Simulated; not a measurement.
## SrHfO3 (Pm-3m): following an unstable mode

Aim: this structure of SrHfO3 (Pm-3m) is to be tested for unstable modes, and one is followed downhill.

Method: DFT PBEsol, scalar-relativistic, plane waves, PAW; PAW set soft_1.

**1. The structure**

The structure is cubic, space group Pm-3m (No. 221). Conventional cell: a = 4.106 Å, b = 4.106 Å, c = 4.106 Å, α = 90.00°, β = 90.00°, γ = 90.00°. Sr has 12 O at 2.90 Å nearest. Nearest to Hf lie 6 O at 2.05 Å. Nearest to O lie 2 Hf at 2.05 Å and 4 Sr at 2.90 Å. Farther neighbours and most contacts between anions are not listed.

Coordinates:

```cif
data_structure
_symmetry_space_group_name_H-M 'Pm-3m'
_symmetry_Int_Tables_number 221
_cell_length_a 4.1062
_cell_length_b 4.1062
_cell_length_c 4.1062
_cell_angle_alpha 90.000
_cell_angle_beta 90.000
_cell_angle_gamma 90.000
_cell_volume 69.24
loop_
_atom_site_label
_atom_site_type_symbol
_atom_site_symmetry_multiplicity
_atom_site_Wyckoff_symbol
_atom_site_fract_x
_atom_site_fract_y
_atom_site_fract_z
_atom_site_occupancy
Sr1 Sr 1 b 0.50000 0.50000 0.50000 1
Hf1 Hf 1 a 0.00000 0.00000 0.00000 1
O1 O 3 d 0.50000 0.00000 0.00000 1
```

**2. Response at finite wavevector**

The cell comes from relaxations at this level that are not shown. Stability and thermal properties need the whole zone. Linear response on a 4×4×4 q mesh gives force constants as far as a supercell of that size would, and the tensors from the zone-centre run are typed in so that the long-range dipole term is interpolated apart.

The input, input.yaml:

```yaml
crystal:
  lattice:
    - [4.1062438811, 0.0, 0.0]
    - [0.0, 4.1062438811, 0.0]
    - [0.0, 0.0, 4.1062438811]
  atoms:
    - { symbol: Sr, position: [0.5, 0.5, 0.5] }
    - { symbol: Hf, position: [0.0, 0.0, 0.0] }
    - { symbol: O, position: [0.5, 0.0, 0.0] }
    - { symbol: O, position: [0.0, 0.5, 0.0] }
    - { symbol: O, position: [0.0, 0.0, 0.5] }
kpoints:
  mp_grid: { grid: [8, 8, 8] }
hamiltonian:
  xc: pbesol
  pseudopotentials: { kind: paw, paw: { folder: soft_1 }, xc_functional: pbe }
scf:
  occupations: { method: fixed }
output:
  eigenvalues: true
phonons:
  method: dfpt
  qmesh: [4, 4, 4]
  temperatures: { t_max: 1000, t_step: 50 }
  qpath:
    path:
      - [[0.0, 0.0, 0.0], [0.0, 0.5, 0.0], [0.5, 0.5, 0.0], [0.0, 0.0, 0.0], [0.5, 0.5, 0.5], [0.0, 0.5, 0.0]]
      - [[0.5, 0.5, 0.5], [0.5, 0.5, 0.0]]
    npoints: 10
  non_analytic_term:
    high_frequency_dielectric_tensor: [[4.4716, 0.0, 0.0], [0.0, 4.4716, 0.0], [0.0, 0.0, 4.4716]]
    born_effective_charges:
      - { species: Sr, tensor: [[2.5895, 0.0, 0.0], [0.0, 2.5895, 0.0], [0.0, 0.0, 2.5895]] }
      - { species: Hf, tensor: [[5.7673, 0.0, 0.0], [0.0, 5.7673, 0.0], [0.0, 0.0, 5.7673]] }
      - { species: O, tensor: [[-4.6434, 0.0, 0.0], [0.0, -1.8567, 0.0], [0.0, 0.0, -1.8567]] }
      - { species: O, tensor: [[-1.8567, 0.0, 0.0], [0.0, -4.6434, 0.0], [0.0, 0.0, -1.8567]] }
      - { species: O, tensor: [[-1.8567, 0.0, 0.0], [0.0, -1.8567, 0.0], [0.0, 0.0, -4.6434]] }
    source: "zone-centre run at this cell"
```

On the command line:

```
> dft run input.yaml --threads 4 --pin off --max-ram 10240MiB --backend cpu --events-out ev --progress --plain --runs-dir out
```

Numbers of over 12 decimals in the logs are rounded to 6 here.

Log:

```text
Engine: dft, aarch64-unknown-linux-gnu
Pseudopotentials: kind: paw
Pseudopotential: Sr, paw, valence charge 10, recommended cutoff 420 eV (normal), soft_1/Sr.paw
Pseudopotential: Hf, paw, valence charge 26, recommended cutoff 420 eV (normal), soft_1/Hf.paw
Pseudopotential: O, paw, valence charge 6, recommended cutoff 420 eV (normal), soft_1/O.paw
Functional definition: PBEsol
  exchange = pbesol_x
  correlation = pbesol_c
Crystal: 5 atoms, lattice volume = 69.236 Å³
Basis set: ecut = 420 eV, 1357 PW (Γ), exchange–correlation on 60×60×60 points (8 copies of the dense FFT grid, shifted against one another)
Bands: 33, of which v1, the nominal top of the filled ones, is band 27 counted from 1 (26 counted from 0)
Symmetry: 48 space group operations
k-points: 35 of 512
Non-local potential: Sr, projectors of the file, l = 0: 3, l = 1: 2, l = 2: 2
Non-local potential: Hf, projectors of the file, l = 0: 3, l = 1: 2, l = 2: 2, l = 3: 3
Non-local potential: O, projectors of the file, l = 0: 2, l = 1: 2, l = 2: 1
PAW form: soft (Blöchl's): semilocal exchange-correlation on the pseudo side does not see the compensation charge
PAW frozen core: Sr, regenerated for the run's functional, and the local potential with it (the file was generated under x = pbe(κ = 0.804, μ = 0.219515), c = pbe(β = 0.066725))
PAW frozen core: Hf, regenerated for the run's functional, and the local potential with it (the file was generated under x = pbe(κ = 0.804, μ = 0.219515), c = pbe(β = 0.066725))
PAW frozen core: O, regenerated for the run's functional, and the local potential with it (the file was generated under x = pbe(κ = 0.804, μ = 0.219515), c = pbe(β = 0.066725))
PAW one-centre angular grid: Sr, 110 points (default); XC on 64 Gauss nodes
PAW one-centre angular grid: Hf, 590 points (default); XC on 64 Gauss nodes
PAW one-centre angular grid: O, 110 points (default); XC on 64 Gauss nodes
Initial density: superposition of atomic densities (chi_scale 0.1, normalization cell, long waves kept (reshape's long-wave potential 0.00 eV rms))
Initial wavefunctions: pseudopotential atomic-orbital guess
Functional: x = pbesol(κ = 0.804, μ = 0.123457), c = pbesol(β = 0.046)
SCF iter   1: F=—  HF=-20784.020179 eV  |F-HF|=—  |Δ(HF+E_count)|=         —  Δρ=9.19e-2  dr2=4.77e0  ethr=3.10e-3  ⟨swp⟩=5.1  Hψ=4339  notcnv=0  defer=110
preconditioner: auto → Resta (q_TF=auto, 2.618 Å⁻¹)  ε∞=4.7  [insulator: Δε(μ)=2.194 eV  Ē_g=15.450 eV  n_scr=18 (ndim 8)  ℏωp=29.6 eV  f_vac=0.000  ε∞_Penn≈4.7]
SCF iter   2: F=—  HF=-20782.960507 eV  |F-HF|=—  |Δ(HF+E_count)|=    1.06e0  Δρ=3.39e-2  dr2=6.99e-1  ethr=3.10e-3  ⟨swp⟩=2.8  Hψ=2575  notcnv=0  defer=105
SCF iter   3: F=—  HF=-20782.799260 eV  |F-HF|=—  |Δ(HF+E_count)|=   1.61e-1  Δρ=1.88e-2  dr2=2.10e-1  ethr=1.29e-3  ⟨swp⟩=2.0  Hψ=1778  notcnv=0  defer=120
SCF iter   4: F=—  HF=-20782.772916 eV  |F-HF|=—  |Δ(HF+E_count)|=   2.63e-2  Δρ=6.10e-3  dr2=1.35e-2  ethr=3.88e-4  ⟨swp⟩=3.0  Hψ=2195  notcnv=0  defer=127
SCF iter   5: F=—  HF=-20782.779760 eV  |F-HF|=—  |Δ(HF+E_count)|=   6.84e-3  Δρ=2.40e-3  dr2=3.39e-3  ethr=2.51e-5  ⟨swp⟩=2.0  Hψ=1945  notcnv=0  defer=134
SCF iter   6: F=—  HF=-20782.780317 eV  |F-HF|=—  |Δ(HF+E_count)|=   5.57e-4  Δρ=4.06e-4  dr2=1.16e-4  ethr=6.28e-6  ⟨swp⟩=2.2  Hψ=2126  notcnv=0  defer=134
SCF iter   7: F=—  HF=-20782.780477 eV  |F-HF|=—  |Δ(HF+E_count)|=   1.61e-4  Δρ=1.58e-4  dr2=1.88e-5  ethr=2.14e-7  ⟨swp⟩=2.0  Hψ=2046  notcnv=0  defer=120
SCF iter   8: F=—  HF=-20782.780501 eV  |F-HF|=—  |Δ(HF+E_count)|=   2.41e-5  Δρ=5.14e-5  dr2=2.14e-6  ethr=3.48e-8  ⟨swp⟩=2.0  Hψ=1972  notcnv=0  defer=87
SCF iter   9: F=—  HF=-20782.780495 eV  |F-HF|=—  |Δ(HF+E_count)|=   6.04e-6  Δρ=1.07e-5  dr2=1.04e-7  ethr=3.95e-9  ⟨swp⟩=2.3  Hψ=1901  notcnv=0  defer=75
SCF iter  10: F=—  HF=-20782.780495 eV  |F-HF|=—  |Δ(HF+E_count)|=   3.98e-9  Δρ=1.62e-6  dr2=1.32e-9  ethr=1.93e-10  ⟨swp⟩=2.2  Hψ=1886  notcnv=0  defer=75
SCF iter  11: F=—  HF=-20782.780495 eV  |F-HF|=—  |Δ(HF+E_count)|=  6.08e-10  Δρ=3.17e-7  dr2=5.14e-11  ethr=2.44e-12  ⟨swp⟩=2.3  Hψ=2031  notcnv=0  defer=75
SCF iter  12: F=—  HF=-20782.780495 eV  |F-HF|=—  |Δ(HF+E_count)|=  1.09e-11  Δρ=1.51e-7  dr2=1.07e-11  ethr=1.00e-12  ⟨swp⟩=15.7  Hψ=8139  notcnv=0
SCF iter  13: F=-20782.780495 eV  HF=-20782.780495 eV  |F-HF|=7.28e-12  |Δ(HF+E_count)|=  7.28e-12  Δρ=1.79e-8  dr2=1.23e-13  ethr=1.00e-12  ⟨swp⟩=6.0  Hψ=5133  notcnv=0
SCF 1 converged in 13 iterations: F = -20782.780495 eV  dr2 = 1.23e-13
  greatest PAW one-centre occupation: 0.999 electrons in one spin orbital (limit 2), on the Hf atom at site 1 (counted from 0), in its partial waves of l = 0
NSCF: frozen V_eff on 35 k-points
NSCF: frozen V_eff on 125 k-points
DFPT response loops at q = (0, 0, 0) (fractional): preconditioner auto → none (the input reference at scf.mixing.eps_inf says where Resta's filter doesn't serve); β = 0.50; Broyden in place of MSR1
NSCF: frozen V_eff on 400 k-points
DFPT response loops at q = (0, 0, 0.25) (fractional): preconditioner auto → Resta (q_TF=auto, 2.618 Å⁻¹)  ε∞=4.0 (no band partly filled); β = 1.00, the filter's whole step (`scf.mixing.beta` (0.50) is not read by the response loops at its default; to damp them type it under 1.00, their step now; it binds the ground state too); Broyden in place of MSR1
NSCF: frozen V_eff on 250 k-points
DFPT response loops at q = (0, 0, -0.5) (fractional): mixed as the last ones told, above
NSCF: frozen V_eff on 640 k-points
DFPT response loops at q = (0, 0.25, 0.25) (fractional): mixed as the last ones told, above
NSCF: frozen V_eff on 400 k-points
DFPT response loops at q = (0, 0.25, -0.5) (fractional): mixed as the last ones told, above
NSCF: frozen V_eff on 250 k-points
DFPT response loops at q = (0, -0.5, -0.5) (fractional): mixed as the last ones told, above
NSCF: frozen V_eff on 1024 k-points
DFPT response loops at q = (0.25, 0.25, 0.25) (fractional): preconditioner auto → none (the input reference at scf.mixing.eps_inf says where Resta's filter doesn't serve); β = 0.50; Broyden in place of MSR1
NSCF: frozen V_eff on 640 k-points
DFPT response loops at q = (0.25, 0.25, -0.5) (fractional): preconditioner auto → Resta (q_TF=auto, 2.618 Å⁻¹)  ε∞=4.0 (no band partly filled); β = 1.00, the filter's whole step (`scf.mixing.beta` (0.50) is not read by the response loops at its default; to damp them type it under 1.00, their step now; it binds the ground state too); Broyden in place of MSR1
NSCF: frozen V_eff on 400 k-points
DFPT response loops at q = (0.25, -0.5, -0.5) (fractional): mixed as the last ones told, above
NSCF: frozen V_eff on 250 k-points
DFPT response loops at q = (-0.5, -0.5, -0.5) (fractional): preconditioner auto → none (the input reference at scf.mixing.eps_inf says where Resta's filter doesn't serve); β = 0.50; Broyden in place of MSR1
SCF converged after 13 iterations
Free energy (F): -20782.780495 eV
Harris-Foulkes:  -20782.780495 eV  (|F-HF|=7.28e-12)
Internal energy: -20782.780495 eV  (E = F + TS)
E sigma→0 (E₀):  -20782.780495 eV
Fermi energy:    10.345416 eV
--- Per-component energies (eV) ---
  E_band       = -152.080130
  E_kinetic    = 1145.115203
  E_local      = -9516.679197  (includes V_loc(G=0)·N_el)
  E_nonlocal   = 464.288178
  E_hartree    = 4341.737270
  E_xc         = -651.962753
  E_vxc        = -684.174891  (∫ρ·V_xc dr)
  E_paw        = -10692.054576  (= ΣΔE_a)
  E_vpaw       = -244.106274  (= ΣTr[D̂ρ^β])
  E_aug_tail   = 0.002306  (compensation charges beyond the density's cutoff)
  E_ewald      = -5874.718195
  E_core_change = 1.491268  (= ΣΔE_core)
  E_smearing   = -0.000000  (= −TS)
  E_closure    = 0.000000  (closes the sum)
  Σ components = -20782.780495   (vs F -20782.780495, Δ=0.00e0)
--- Band table (eV; the first three rows and the last of 35) ---
  k-point 0: bands = [... 23 lower, 9.3645, 10.1693, 10.1693, 10.1693, 14.0693, 14.0693, 14.0693, 14.9104, ... 2 higher]
  k-point 1: bands = [... 23 lower, 9.2511, 9.6540, 10.1144, 10.1144, 14.1375, 14.4587, 14.4587, 15.2575, ... 2 higher]
  k-point 2: bands = [... 23 lower, 8.8342, 9.0011, 10.0330, 10.0330, 14.3202, 15.3863, 15.3863, 15.9450, ... 2 higher]
  k-point 34: bands = [... 23 lower, 6.8131, 10.3454, 10.3454, 10.3454, 16.5501, 16.5501, 16.5501, 18.6052, ... 2 higher]
--- Phonons (Γ-DFPT): 4 representative perturbations + reference (Σ response iterations 12) ---
  ASR residual: 2.061e-5 → 0.000e0 eV/Å²; symmetrization residual: 3.334e-6 eV/Å²
  ASR residual per site (eV/Å²): 8.54e-6 1.97e-5 2.06e-5 2.06e-5 2.06e-5
  Γ frequencies (cm⁻¹): -58.73 -58.73 -58.73 0.00 0.00 0.00 120.14 120.14 120.14 179.47 179.47 179.47 587.72 587.72 587.72
--- Phonons (arbitrary-q DFPT): 10 irreducible q on the 4×4×4 mesh ---
  q = [0.0000, 0.0000, 0.0000] (star 1, of the zone-centre solve; hermiticity 3.67e-7, symmetrization 4.55e-12): -58.73 -58.73 -58.73 -0.00 0.00 0.00 120.14 120.14 120.14 179.47 179.47 179.47 587.72 587.72 587.72
  q = [0.0000, 0.0000, 0.2500] (star 6, 9 solved perturbations in 1560 linear systems a pass and spin channel, the states on 200 of 512 k-point pairs; hermiticity 1.58e-7, symmetrization 5.62e-13): -14.18 -14.18 51.58 51.58 114.11 144.65 149.15 153.06 153.06 201.87 201.87 360.90 583.86 583.86 777.68
  q = [0.0000, 0.0000, -0.5000] (star 3, 9 solved perturbations in 975 linear systems a pass and spin channel, the states on 125 of 512 k-point pairs; hermiticity 1.10e-7, symmetrization 3.57e-12): 46.19 46.19 64.77 64.77 144.50 156.88 156.88 170.92 176.89 240.46 240.46 372.11 579.66 579.66 798.27
  q = [0.0000, 0.2500, 0.2500] (star 12, 9 solved perturbations in 2460 linear systems a pass and spin channel, the states on 320 of 512 k-point pairs; hermiticity 1.59e-7, symmetrization 1.28e-13): -60.96 38.95 39.03 84.85 88.76 130.31 140.61 194.48 205.49 239.97 250.83 370.40 580.06 624.35 798.78
  q = [0.0000, 0.2500, -0.5000] (star 12, 15 solved perturbations on 200 of 512 k-point pairs; hermiticity 9.08e-8, symmetrization 2.97e-14): -85.79 43.06 55.94 61.66 96.89 134.42 171.41 200.84 241.10 259.01 286.45 379.30 575.91 631.10 818.40
  q = [0.0000, -0.5000, -0.5000] (star 3, 9 solved perturbations in 975 linear systems a pass and spin channel, the states on 125 of 512 k-point pairs; hermiticity 1.24e-7, symmetrization 2.23e-13): -163.58 -19.39 -19.39 63.98 104.61 166.96 166.96 241.82 241.82 301.89 301.89 386.79 571.82 649.82 838.46
  q = [0.2500, 0.2500, 0.2500] (star 8, 4 solved perturbations in 1376 linear systems a pass and spin channel, the states on 512 of 512 k-point pairs; hermiticity 7.02e-8, symmetrization 1.57e-12): -70.54 -39.11 -39.11 66.38 66.38 76.75 178.98 192.05 192.05 299.07 299.07 370.85 620.24 620.24 817.43
  q = [0.2500, 0.2500, -0.5000] (star 12, 9 solved perturbations in 2460 linear systems a pass and spin channel, the states on 320 of 512 k-point pairs; hermiticity 1.10e-7, symmetrization 5.81e-13): -108.29 -67.72 -17.56 57.98 59.79 80.59 182.17 186.06 238.74 314.86 327.49 375.25 616.06 632.69 835.22
  q = [0.2500, -0.5000, -0.5000] (star 6, 9 solved perturbations in 1560 linear systems a pass and spin channel, the states on 200 of 512 k-point pairs; hermiticity 1.38e-7, symmetrization 2.68e-13): -169.75 -93.24 -93.24 67.44 67.80 67.80 177.61 236.13 236.13 342.54 342.54 376.41 618.57 645.18 852.04
  q = [-0.5000, -0.5000, -0.5000] (star 1, 4 solved perturbations in 350 linear systems a pass and spin channel, the states on 125 of 512 k-point pairs; hermiticity 1.31e-7, symmetrization 4.01e-12): -175.84 -175.84 -175.84 68.29 68.29 68.29 230.33 230.33 230.33 365.51 365.51 365.51 640.48 640.48 866.08
  sum rule: each row above includes the acoustic sum rule's correction from the zone centre's row sums; it moved no ω² by more than (0.59 cm⁻¹)²
  mesh force constants: q→R imaginary residual 1.28e-18; ASR residual 2.061e-5 → 0.000e0 eV/Å²; symmetrization residual 3.908e-14 eV/Å²
  interpolated dispersion: 63 rows × 15 modes
  density of states and harmonic sums: on the 16×16×16 q-mesh, interpolated from the force constants of a 4×4×4 supercell (with the dipole–dipole term of supplied tensors)
  largest difference from the sums on the solved wave vectors: F 1.00e-1 eV, S 1.35e-4 and C_V 3.45e-5 eV/K
  zero-point energy: 0.239812 eV/cell   skipped modes (ω ≤ 0): 292, of them read as no rigid motion or as one in doubt: 289 (1.660e0 modes/cell left out, lowest -175.84 cm⁻¹)   left out of the sums: 1.11e-1 of the cell's modes: C_V's classical limit lies that fraction below 3 k_B per atom; for a crystal, a wire or a layer, F and S can be off by more, and a phonons.interpolated_qmesh denser along its periods is the remedy for the sampling
```

Run time: 17 min. Hardware: 4 threads of Arm Neoverse V1, shared host; peak memory 2.8 GiB.

Reading the cycles: dr2 is the Hartree energy of the density residual (eV), the measure of convergence; HF is the Harris–Foulkes estimate of the energy, which meets the free energy F at convergence.

Numbers from this step:

```yaml
gap_on_the_k_mesh: 3.724 eV
volume_per_atom: 13.85 Å³
sum_rule_residual_before_enforcement: 2.06e-5 eV/Å²
lowest_frequency_on_the_path: -175.8 cm⁻¹
point_group: m-3m
highest_frequency_on_the_path_or_at_a_solved_wavevector: 866.1 cm⁻¹
highest_optical_mode_at_the_zone_centre_no_lo_to_term: 587.7 cm⁻¹
lowest_optical_zone_centre_mode: -58.73 cm⁻¹
lowest_mode_on_the_q_mesh_acoustic_modes_at_gamma_apart: -175.8 cm⁻¹
```

Frequencies (cm⁻¹) solved at each irreducible wavevector; negative means imaginary. Frequencies by wavevector, by row:

```csv
q in reciprocal lattice units,star,mode 1,mode 2,mode 3,mode 4,mode 13,mode 14,mode 15
0 0 0,1,-58.7,-58.7,-58.7,0,587.7,587.7,587.7
0 0 0.25,6,-14.2,-14.2,51.6,51.6,583.9,583.9,777.7
0 0 -0.5,3,46.2,46.2,64.8,64.8,579.7,579.7,798.3
0 0.25 0.25,12,-61,39,39,84.8,580.1,624.4,798.8
0 0.25 -0.5,12,-85.8,43.1,55.9,61.7,575.9,631.1,818.4
0 -0.5 -0.5,3,-163.6,-19.4,-19.4,64,571.8,649.8,838.5
0.25 0.25 0.25,8,-70.5,-39.1,-39.1,66.4,620.2,620.2,817.4
0.25 0.25 -0.5,12,-108.3,-67.7,-17.6,58,616.1,632.7,835.2
0.25 -0.5 -0.5,6,-169.8,-93.2,-93.2,67.4,618.6,645.2,852
-0.5 -0.5 -0.5,1,-175.8,-175.8,-175.8,68.3,640.5,640.5,866.1
```

Interpolated from a 4×4×4 q mesh, with the LO-TO term (at Γ the limit along the path; where Γ stands inside the path, tables give the limit on arrival). Phonon branches along the path, in cm⁻¹:

```csv
point,branch 1,branch 2,branch 3,branch 4,branch 12,branch 13,branch 14,branch 15
Γ,-59,-59,0,0,348,588,588,752
halfway,-14,-14,52,52,361,584,584,778
X,46,46,65,65,372,580,580,798
halfway,-86,43,56,62,379,576,631,818
M,-164,-19,-19,64,387,572,650,838
halfway,-61,39,39,85,370,580,624,799
Γ,-59,-59,0,0,348,588,588,752
halfway,-70,-39,-39,66,371,620,620,817
R,-176,-176,-176,68,366,640,640,866
halfway,-108,-68,-18,58,375,616,633,835
X,46,46,65,65,372,580,580,798
jump to R,-176,-176,-176,68,366,640,640,866
halfway,-170,-93,-93,67,376,619,645,852
M,-164,-19,-19,64,387,572,650,838
```

Symmetry leaves 10 wavevectors to solve. The lowest mode among them, the acoustic zeros apart, lies at q = (-0.5, -0.5, -0.5) and is imaginary, 175.8i cm⁻¹, so the energy falls along it.

**3. The mode frozen in, largest atomic shift 0 Å**

The mode followed lies at q = (-0.5, -0.5, -0.5) with frequency 175.8i cm⁻¹ and is 3-fold degenerate, the softest among the wavevectors solved. At small amplitude the distorted cell has space group no. 167 by a symmetry search on the positions. The undistorted cell that holds it gives the zero of energy on the same k mesh.

System of this step: SrHfO3. Symmetry: Pm-3m, No. 221, cubic system. The conventional cell has a = 4.106 Å, b = 4.106 Å, c = 4.106 Å, α = 90.00°, β = 90.00°, γ = 90.00°. Nearest to Sr lie 12 O at 2.90 Å. Nearest to Hf lie 6 O at 2.05 Å. Nearest to O lie 2 Hf at 2.05 Å and 4 Sr at 2.90 Å. Farther neighbours and most contacts between anions are not listed.

The input, input.yaml:

```yaml
crystal:
  lattice:
    - [4.1062438811, 4.1062438811, 0.0]
    - [4.1062438811, 0.0, 4.1062438811]
    - [4.1062438811, 0.0, -4.1062438811]
  atoms:
    - { symbol: Sr, position: [0.5, 0.25, 0.75] }
    - { symbol: Sr, position: [0.5, 0.75, 0.25] }
    - { symbol: Hf, position: [0.0, 0.0, 1.0] }
    - { symbol: Hf, position: [0.0, 0.5, 0.5] }
    - { symbol: O, position: [0.0, 0.75, 0.75] }
    - { symbol: O, position: [0.0, 0.25, 0.25] }
    - { symbol: O, position: [0.5, 0.25, 0.25] }
    - { symbol: O, position: [0.5, 0.75, 0.75] }
    - { symbol: O, position: [0.0, 0.25, 0.75] }
    - { symbol: O, position: [0.0, 0.75, 0.25] }
kpoints:
  mp_grid: { grid: [6, 6, 6] }
hamiltonian:
  xc: pbesol
  pseudopotentials: { kind: paw, paw: { folder: soft_1 }, xc_functional: pbe }
scf:
  occupations: { method: gaussian, width: 0.02 }
output:
  forces: true
  stress: true
  eigenvalues: true
```

Log:

```text
[...]
Crystal: 10 atoms, lattice volume = 138.473 Å³
Basis set: ecut = 420 eV, 2733 PW (Γ), exchange–correlation on 80×80×80 points (8 copies of the dense FFT grid, shifted against one another)
Bands: 65, of which v1, the nominal top of the filled ones, is band 54 counted from 1 (53 counted from 0)
Symmetry: 96 space group operations
[...]
k-points: 16 of 216
[...]
k-point 0: bands = [... 50 lower, 10.1693, 10.3454, 10.3454, 10.3454, 14.0693, 14.0693, 14.0693, 14.9104, ... 5 higher]
  k-point 1: bands = [... 50 lower, 9.9446, 10.1780, 10.1780, 10.2723, 14.4152, 14.4311, 14.4311, 15.3652, ... 5 higher]
  k-point 2: bands = [... 50 lower, 9.5899, 9.8228, 9.8228, 10.0785, 15.1462, 15.1462, 15.3162, 16.2651, ... 5 higher]
  k-point 15: bands = [... 50 lower, 9.4236, 9.5670, 9.7885, 10.0778, 15.2344, 16.3560, 16.7060, 16.8814, ... 5 higher]
[key lines of the parts left out:]
SCF converged after 10 iterations
Free energy (F): -41565.561186 eV
Fermi energy:    12.207360 eV
P = ⅓ Tr σ = -0.0005 GPa (-0.005 kbar)
```

Elapsed: 3.4 s, on 4 threads; peak memory 0.56 GiB.

This step gave:

```yaml
pressure: -5.16e-4 GPa
energy_from_the_undistorted_cell: 0 meV/atom
```

At this level the gap is 3.72 eV on the k-mesh of the self-consistent run, which can miss the band edges.

(Part 1 of 2 ends here.)

[Logs are printed without paths, hosts, clocks, repeated set-up lines and the standing remarks that a program may print on its own settings, such as how far it seeks lower states.]

[Hosts, paths, dates, database ids (printed as entryN), source tags and the programs' standing remarks are cut or masked in the printed files.]
